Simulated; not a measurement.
**Lattice dynamics of SrHfO3 (Pm-3m)**

Aim: the phonons of SrHfO3 (Pm-3m) at a cell relaxed beforehand at this level. After the zone centre comes a 4×4×4 q mesh on a 8×8×8 k mesh.

Method: DFT PBEsol, scalar-relativistic, plane waves, PAW; PAW set soft_1.

## (1) The starting structure

Symmetry: Pm-3m, No. 221, cubic system. The conventional cell has a = 4.106 Å, b = 4.106 Å, c = 4.106 Å, α = 90.00°, β = 90.00°, γ = 90.00°. Sr has 12 O at 2.90 Å nearest. Nearest to Hf lie 6 O at 2.05 Å. O has 2 Hf at 2.05 Å and 4 Sr at 2.90 Å nearest. Farther neighbours and most contacts between anions are not listed.

## (2) Modes at Γ

The cell comes from relaxations at this level that are not shown. The zone centre comes first: it holds the modes that light can see, as far as symmetry allows. The response to a homogeneous field gives the Born charges and the dielectric tensor, and its change with displacement the Raman tensors.

input.yaml reads:

```yaml
crystal:
  lattice:
    - [4.1062438811, 0.0, 0.0]
    - [0.0, 4.1062438811, 0.0]
    - [0.0, 0.0, 4.1062438811]
  atoms:
    - { symbol: Sr, position: [0.5, 0.5, 0.5] }
    - { symbol: Hf, position: [0.0, 0.0, 0.0] }
    - { symbol: O, position: [0.5, 0.0, 0.0] }
    - { symbol: O, position: [0.0, 0.5, 0.0] }
    - { symbol: O, position: [0.0, 0.0, 0.5] }
kpoints:
  mp_grid: { grid: [8, 8, 8] }
hamiltonian:
  xc: pbesol
  pseudopotentials: { kind: paw, paw: { folder: soft_1 }, xc_functional: pbe }
scf:
  occupations: { method: fixed }
output:
  eigenvalues: true
phonons:
  method: dfpt
  dielectric: true
  rigid_motions: translations
  raman: true
```

On the command line:

```console
$ dft run input.yaml --threads 4 --pin off --max-ram 10240MiB --backend cpu --events-out ev --progress --plain --runs-dir out
```

Numbers of over 12 decimals in the logs are rounded to 6 here.

Log:

```text
Engine: dft, aarch64-unknown-linux-gnu
Pseudopotentials: kind: paw
Pseudopotential: Sr, paw, valence charge 10, recommended cutoff 420 eV (normal), soft_1/Sr.paw
Pseudopotential: Hf, paw, valence charge 26, recommended cutoff 420 eV (normal), soft_1/Hf.paw
Pseudopotential: O, paw, valence charge 6, recommended cutoff 420 eV (normal), soft_1/O.paw
Functional definition: PBEsol
  exchange = pbesol_x
  correlation = pbesol_c
Crystal: 5 atoms, lattice volume = 69.236 Å³
Basis set: ecut = 420 eV, 1357 PW (Γ), exchange–correlation on 60×60×60 points (8 copies of the dense FFT grid, shifted against one another)
Bands: 33, of which v1, the nominal top of the filled ones, is band 27 counted from 1 (26 counted from 0)
Symmetry: 48 space group operations
k-points: 170 of 512 (irreducible under 2 space group operations, time reversal used)
Non-local potential: Sr, projectors of the file, l = 0: 3, l = 1: 2, l = 2: 2
Non-local potential: Hf, projectors of the file, l = 0: 3, l = 1: 2, l = 2: 2, l = 3: 3
Non-local potential: O, projectors of the file, l = 0: 2, l = 1: 2, l = 2: 1
PAW form: soft (Blöchl's): semilocal exchange-correlation on the pseudo side does not see the compensation charge
PAW frozen core: Sr, regenerated for the run's functional, and the local potential with it (the file was generated under x = pbe(κ = 0.804, μ = 0.219515), c = pbe(β = 0.066725))
PAW frozen core: Hf, regenerated for the run's functional, and the local potential with it (the file was generated under x = pbe(κ = 0.804, μ = 0.219515), c = pbe(β = 0.066725))
PAW frozen core: O, regenerated for the run's functional, and the local potential with it (the file was generated under x = pbe(κ = 0.804, μ = 0.219515), c = pbe(β = 0.066725))
PAW one-centre angular grid: Sr, 110 points (default); XC on 64 Gauss nodes
PAW one-centre angular grid: Hf, 590 points (default); XC on 64 Gauss nodes
PAW one-centre angular grid: O, 110 points (default); XC on 64 Gauss nodes
Initial density: superposition of atomic densities (chi_scale 0.1, normalization cell, long waves kept (reshape's long-wave potential 0.00 eV rms))
Initial wavefunctions: pseudopotential atomic-orbital guess
Functional: x = pbesol(κ = 0.804, μ = 0.123457), c = pbesol(β = 0.046)
SCF iter   1: F=—  HF=-20784.020028 eV  |F-HF|=—  |Δ(HF+E_count)|=         —  Δρ=9.19e-2  dr2=4.77e0  ethr=3.10e-3  ⟨swp⟩=5.1  Hψ=21130  notcnv=0  defer=520
preconditioner: auto → Resta (q_TF=auto, 2.618 Å⁻¹)  ε∞=4.7  [insulator: Δε(μ)=2.194 eV  Ē_g=15.449 eV  n_scr=18 (ndim 8)  ℏωp=29.6 eV  f_vac=0.000  ε∞_Penn≈4.7]
SCF iter   2: F=—  HF=-20782.960646 eV  |F-HF|=—  |Δ(HF+E_count)|=    1.06e0  Δρ=3.39e-2  dr2=6.99e-1  ethr=3.10e-3  ⟨swp⟩=2.8  Hψ=12538  notcnv=0  defer=522
SCF iter   3: F=—  HF=-20782.799337 eV  |F-HF|=—  |Δ(HF+E_count)|=   1.61e-1  Δρ=1.88e-2  dr2=2.10e-1  ethr=1.29e-3  ⟨swp⟩=2.0  Hψ=8632  notcnv=0  defer=587
SCF iter   4: F=—  HF=-20782.772916 eV  |F-HF|=—  |Δ(HF+E_count)|=   2.64e-2  Δρ=6.10e-3  dr2=1.35e-2  ethr=3.89e-4  ⟨swp⟩=3.1  Hψ=10677  notcnv=0  defer=635
SCF iter   5: F=—  HF=-20782.779754 eV  |F-HF|=—  |Δ(HF+E_count)|=   6.84e-3  Δρ=2.40e-3  dr2=3.39e-3  ethr=2.51e-5  ⟨swp⟩=2.0  Hψ=9429  notcnv=0  defer=667
SCF iter   6: F=—  HF=-20782.780319 eV  |F-HF|=—  |Δ(HF+E_count)|=   5.64e-4  Δρ=4.05e-4  dr2=1.15e-4  ethr=6.28e-6  ⟨swp⟩=2.2  Hψ=10286  notcnv=0  defer=667
SCF iter   7: F=—  HF=-20782.780479 eV  |F-HF|=—  |Δ(HF+E_count)|=   1.60e-4  Δρ=1.58e-4  dr2=1.87e-5  ethr=2.14e-7  ⟨swp⟩=2.0  Hψ=9929  notcnv=0  defer=605
SCF iter   8: F=—  HF=-20782.780494 eV  |F-HF|=—  |Δ(HF+E_count)|=   1.47e-5  Δρ=5.17e-5  dr2=2.16e-6  ethr=3.47e-8  ⟨swp⟩=2.0  Hψ=9664  notcnv=0  defer=432
SCF iter   9: F=—  HF=-20782.780495 eV  |F-HF|=—  |Δ(HF+E_count)|=   1.82e-6  Δρ=1.07e-5  dr2=1.05e-7  ethr=3.99e-9  ⟨swp⟩=2.3  Hψ=9256  notcnv=0  defer=361
SCF iter  10: F=—  HF=-20782.780495 eV  |F-HF|=—  |Δ(HF+E_count)|=   4.02e-9  Δρ=1.63e-6  dr2=1.34e-9  ethr=1.94e-10  ⟨swp⟩=2.2  Hψ=9069  notcnv=0  defer=361
SCF iter  11: F=-20782.780495 eV  HF=-20782.780495 eV  |F-HF|=1.09e-11  |Δ(HF+E_count)|=  5.53e-10  Δρ=3.11e-7  dr2=4.90e-11  ethr=1.00e-12  ⟨swp⟩=15.6  Hψ=46967  notcnv=0
SCF 1 converged in 11 iterations: F = -20782.780495 eV  dr2 = 4.90e-11
  greatest PAW one-centre occupation: 0.999 electrons in one spin orbital (limit 2), on the Hf atom at site 1 (counted from 0), in its partial waves of l = 0
DFPT response loops at Γ: preconditioner auto → none (the input reference at scf.mixing.eps_inf says where Resta's filter doesn't serve); β = 0.50; Broyden in place of MSR1
── the response to a field inside a basis, on 8×8×8 k-points: an SCF that follows is theirs, and a resumed run solves both again ──
Bands: 28, of which v1, the nominal top of the filled ones, is band 27 counted from 1 (26 counted from 0)
k-points: 20
Initial density: handed on by an earlier stage of this run
Initial wavefunctions: pseudopotential atomic-orbital guess (no wavefunctions were taken with the density)
Eigensolver: Dense (20 Hₖ)
SCF iter   1: F=—  HF=-20782.764939 eV  |F-HF|=—  |Δ(HF+E_count)|=         —  Δρ=3.55e-4  dr2=1.44e-5  ethr=1.00e-1
preconditioner: auto → Resta (q_TF=auto, 2.618 Å⁻¹)  ε∞=4.9  [insulator: Δε(μ)=3.910 eV  Ē_g=15.946 eV  n_scr=18 (ndim 8)  ℏωp=31.6 eV  f_vac=0.014  ε∞_Penn≈4.9]
SCF iter   2: F=—  HF=-20782.764935 eV  |F-HF|=—  |Δ(HF+E_count)|=   4.01e-6  Δρ=1.87e-4  dr2=9.66e-6  ethr=2.67e-8
SCF iter   3: F=—  HF=-20782.764935 eV  |F-HF|=—  |Δ(HF+E_count)|=   2.26e-7  Δρ=9.43e-5  dr2=1.29e-6  ethr=1.79e-8
SCF iter   4: F=—  HF=-20782.764935 eV  |F-HF|=—  |Δ(HF+E_count)|=   1.72e-7  Δρ=5.44e-6  dr2=1.35e-8  ethr=2.39e-9
SCF iter   5: F=—  HF=-20782.764935 eV  |F-HF|=—  |Δ(HF+E_count)|=   1.93e-8  Δρ=4.21e-6  dr2=1.23e-8  ethr=2.49e-11
SCF iter   6: F=—  HF=-20782.764935 eV  |F-HF|=—  |Δ(HF+E_count)|=  3.89e-10  Δρ=1.01e-6  dr2=4.84e-10  ethr=2.28e-11
SCF iter   7: F=-20782.764935 eV  HF=-20782.764935 eV  |F-HF|=3.64e-11  |Δ(HF+E_count)|=  2.55e-11  Δρ=1.99e-7  dr2=5.13e-11  ethr=1.00e-12
SCF 1 converged in 7 iterations: F = -20782.764935 eV  dr2 = 5.13e-11
DFPT response loops at Γ: mixed as the last ones told, above
DFPT response loops at Γ: mixed as the last ones told, above
DFPT response loops at Γ: mixed as the last ones told, above
SCF converged after 11 iterations
Free energy (F): -20782.780495 eV
Harris-Foulkes:  -20782.780495 eV  (|F-HF|=1.09e-11)
Internal energy: -20782.780495 eV  (E = F + TS)
E sigma→0 (E₀):  -20782.780495 eV
Fermi energy:    10.345413 eV
--- Per-component energies (eV) ---
  E_band       = -152.080053
  E_kinetic    = 1145.115239
  E_local      = -9516.679199  (includes V_loc(G=0)·N_el)
  E_nonlocal   = 464.288296
  E_hartree    = 4341.737218
  E_xc         = -651.962752
  E_vxc        = -684.174890  (∫ρ·V_xc dr)
  E_paw        = -10692.054677  (= ΣΔE_a)
  E_vpaw       = -244.106256  (= ΣTr[D̂ρ^β])
  E_aug_tail   = 0.002306  (compensation charges beyond the density's cutoff)
  E_ewald      = -5874.718195
  E_core_change = 1.491268  (= ΣΔE_core)
  E_smearing   = -0.000000  (= −TS)
  E_closure    = -0.000000  (closes the sum)
  Σ components = -20782.780495   (vs F -20782.780495, Δ=0.00e0)
--- Band table (eV; the first three rows and the last of 170) ---
  k-point 0: bands = [... 23 lower, 9.3645, 10.1693, 10.1693, 10.1693, 14.0693, 14.0693, 14.0693, 14.9104, ... 2 higher]
  k-point 1: bands = [... 23 lower, 9.2511, 9.6540, 10.1144, 10.1144, 14.1375, 14.4587, 14.4587, 15.2575, ... 2 higher]
  k-point 2: bands = [... 23 lower, 8.8342, 9.0011, 10.0330, 10.0330, 14.3202, 15.3863, 15.3863, 15.9450, ... 2 higher]
  k-point 169: bands = [... 23 lower, 6.8131, 10.3454, 10.3454, 10.3454, 16.5501, 16.5501, 16.5501, 18.6052, ... 2 higher]
--- Phonons (Γ-DFPT): 4 representative perturbations + reference, on 170 of 512 k-points (Σ response iterations 14) ---
  k mesh reduced under 2 symmetry operations, with k and −k counted as one. Each operation leaves every solved perturbation unchanged. A smaller set is not considered because the run solves the response to a homogeneous field
  ASR residual: 1.487e-4 → 0.000e0 eV/Å²; symmetrization residual: 1.028e-5 eV/Å²
  ASR residual per site (eV/Å²): 7.20e-5 9.03e-5 1.49e-4 1.49e-4 1.49e-4
  Γ frequencies (cm⁻¹): -58.73 -58.73 -58.73 0.00 0.00 0.00 120.14 120.14 120.14 179.47 179.47 179.47 587.72 587.72 587.72
  ε∞ (high-frequency dielectric tensor):
        4.471604     0.000000     0.000000
        0.000000     4.471604     0.000000
        0.000000     0.000000     4.471604
  softest optical mode at Γ: -58.73 cm⁻¹; the repairs (sum rule, projections) moved no ω² at Γ by more than (2.27 cm⁻¹)²
  Born effective charges Z* (e; rows j = field, columns β = displacement):
    site 0:
         2.58946    0.00000   -0.00000
        -0.00000    2.58946    0.00000
         0.00000    0.00000    2.58946
    site 1:
         5.76730   -0.00000   -0.00000
         0.00000    5.76730    0.00000
         0.00000    0.00000    5.76730
    site 2:
        -4.64337    0.00000   -0.00000
         0.00000   -1.85669    0.00000
         0.00000    0.00000   -1.85669
    site 3:
        -1.85669   -0.00000    0.00000
        -0.00000   -4.64337    0.00000
         0.00000    0.00000   -1.85669
    site 4:
        -1.85669    0.00000    0.00000
        -0.00000   -1.85669    0.00000
         0.00000    0.00000   -4.64337
  Z* charge neutrality: 5.065e-5 e pre-enforcement
  k-mesh period / interband length: 32.8 Å / 1.59 Å = 20.67 at k = (0.0000, 0.0000, 0.0000), direct gap 3.900 eV — 14 or more, which is no proof of convergence
  Raman tensors (in the event stream and the table raman_tensors.tsv): an entry may err by 1.8e-3 Å², one of the second-order susceptibility by 2.3e-19 pm/V (basis, points and sum rule); their sum over the sites missed zero by 9.626e-21 Å² ahead of its enforcement
  optical modes at Γ without the LO–TO term, one row a degenerate level:
      ω (cm⁻¹)  modes    IR ((D/Å)²/amu)  static Raman (Å⁴/amu)  depolarisation
        -58.73      3            39.8091                 0.0000               —
        120.14      3             0.0000                 0.0000               —
        179.47      3            36.2191                 0.0000               —
        587.72      3            65.2663                 0.0000               —
  optical modes at Γ + LO–TO along q̂ = [1.0000, 0.0000, 0.0000]:
      ω (cm⁻¹)  modes    IR ((D/Å)²/amu)  static Raman (Å⁴/amu)  depolarisation
        -58.73      2            26.5394                 0.0000               —
        112.28      1             0.2536                 0.0000               —
        120.14      3             0.0000                 0.0000               —
        179.47      2            24.1460                 0.0000               —
        348.10      1             7.4922                 0.0000               —
        587.72      2            43.5109                 0.0000               —
        751.57      1            39.3524                 0.0000               —
  optical modes at Γ + LO–TO along q̂ = [0.0000, 1.0000, 0.0000]:
      ω (cm⁻¹)  modes    IR ((D/Å)²/amu)  static Raman (Å⁴/amu)  depolarisation
        -58.73      2            26.5394                 0.0000               —
        112.28      1             0.2536                 0.0000               —
        120.14      3             0.0000                 0.0000               —
        179.47      2            24.1460                 0.0000               —
        348.10      1             7.4922                 0.0000               —
        587.72      2            43.5109                 0.0000               —
        751.57      1            39.3524                 0.0000               —
  optical modes at Γ + LO–TO along q̂ = [0.0000, 0.0000, 1.0000]:
      ω (cm⁻¹)  modes    IR ((D/Å)²/amu)  static Raman (Å⁴/amu)  depolarisation
        -58.73      2            26.5394                 0.0000               —
        112.28      1             0.2536                 0.0000               —
        120.14      3             0.0000                 0.0000               —
        179.47      2            24.1460                 0.0000               —
        348.10      1             7.4922                 0.0000               —
        587.72      2            43.5109                 0.0000               —
        751.57      1            39.3524                 0.0000               —
```

The job ended after 3.3 min (4 threads of Arm Neoverse V1, shared host; peak memory 1.7 GiB; 13 min of CPU time).

Numbers from this step:

```
gap on the k-mesh                                       : 3.724 eV
volume per atom                                         : 13.85 Å³
sum-rule residual before enforcement                    : 1.49e-4 eV/Å²
miss of the charge sum rule                             : 5.07e-5 e
point group                                             : m-3m
highest optical mode at the zone centre (no LO-TO term) : 587.7 cm⁻¹
lowest optical zone-centre mode                         : -58.73 cm⁻¹
mean high-frequency dielectric constant                 : 4.472
largest Born charge (third of the trace)                : 5.767 e
top of the zone-centre spectrum with the field          : 751.6 cm⁻¹
```

Without the LO-TO term. Patterns of degenerate modes are one choice out of their space. The modes at Γ (shares of kinetic energy by element, %) (negative means imaginary):

```tsv
mode	frequency (cm⁻¹)	symmetry	Sr %	Hf %	O %
1	-58.7	T1u	54	4	43
2	-58.7	T1u	54	4	43
3	-58.7	T1u	54	4	43
4	0.0	acoustic	28	57	15
5	0.0	acoustic	28	57	15
6	0.0	acoustic	28	57	15
7	120.1	T2u	0	0	100
8	120.1	T2u	0	0	100
9	120.1	T2u	0	0	100
10	179.5	T1u	18	38	44
11	179.5	T1u	18	38	44
12	179.5	T1u	18	38	44
13	587.7	T1u	0	2	98
14	587.7	T1u	0	2	98
15	587.7	T1u	0	2	98
```

Displacements in mode 2 (-58.7 cm⁻¹), the largest set to 1:
```
Sr1  0.68  0.71  0.19
Hf2 -0.12 -0.13 -0.04
O3  -0.43 -1.00 -0.27
O4  -0.95 -0.45 -0.27
O5  -0.95 -1.00 -0.12
```

Displacements in mode 15 (587.7 cm⁻¹), the largest set to 1:
```
Sr1  0.00  0.00 -0.01
Hf2  0.00  0.00 -0.04
O3   0.00 -0.02 -0.22
O4   0.00  0.07 -0.22
O5   0.00 -0.02  1.00
```

Optical modes at the zone centre, without and with the macroscopic field of the longitudinal modes; each column is sorted by frequency, so a row need not hold one and the same mode. Modes with and without the field, by row:

```tsv
rank among optical modes	no field (cm⁻¹)	q along (1, 0, 0) (cm⁻¹)
1	-58.7	-58.7
2	-58.7	-58.7
3	-58.7	112.3
4	120.1	120.1
5	120.1	120.1
6	120.1	120.1
7	179.5	179.5
8	179.5	179.5
9	179.5	348.1
10	587.7	587.7
11	587.7	587.7
12	587.7	751.6
```

Born charge (rows field, columns displacement) (e), principal values of the symmetric part by kind of site:

```tsv
atom	atoms with these values	low	middle	high	mean
Sr1	1	2.59	2.59	2.59	2.59
Hf2	1	5.77	5.77	5.77	5.77
O3	3	-4.64	-1.86	-1.86	-2.79
```

In full for O3:

```
-4.64  0.00  0.00
 0.00 -1.86  0.00
 0.00  0.00 -1.86
```

High-frequency dielectric tensor:

```
4.47 0.00 0.00
0.00 4.47 0.00
0.00 0.00 4.47
```

Transverse modes; imaginary modes are left out. Lines of the infrared spectrum (strongest = 100):

```tsv
position (cm⁻¹)	label	relative intensity
120	T2u	0.0
180	T1u	55
588	T1u	100
```

Before it was imposed, the acoustic sum rule was missed by 1.5e-4 eV/Å² and the charge sum rule by 5.1e-5 e. Small misses are needed for a sound result but don't prove that mesh and cutoff are converged. The lowest optical mode is imaginary, 58.7i cm⁻¹, so the energy falls along it.

(Continued in part 2 of 2.)

[Logs are printed without paths, hosts, clocks, repeated set-up lines and the standing remarks that a program may print on its own settings, such as how far it seeks lower states.]

[Hosts, paths, dates, database ids (printed as entryN), source tags and the programs' standing remarks are cut or masked in the printed files.]
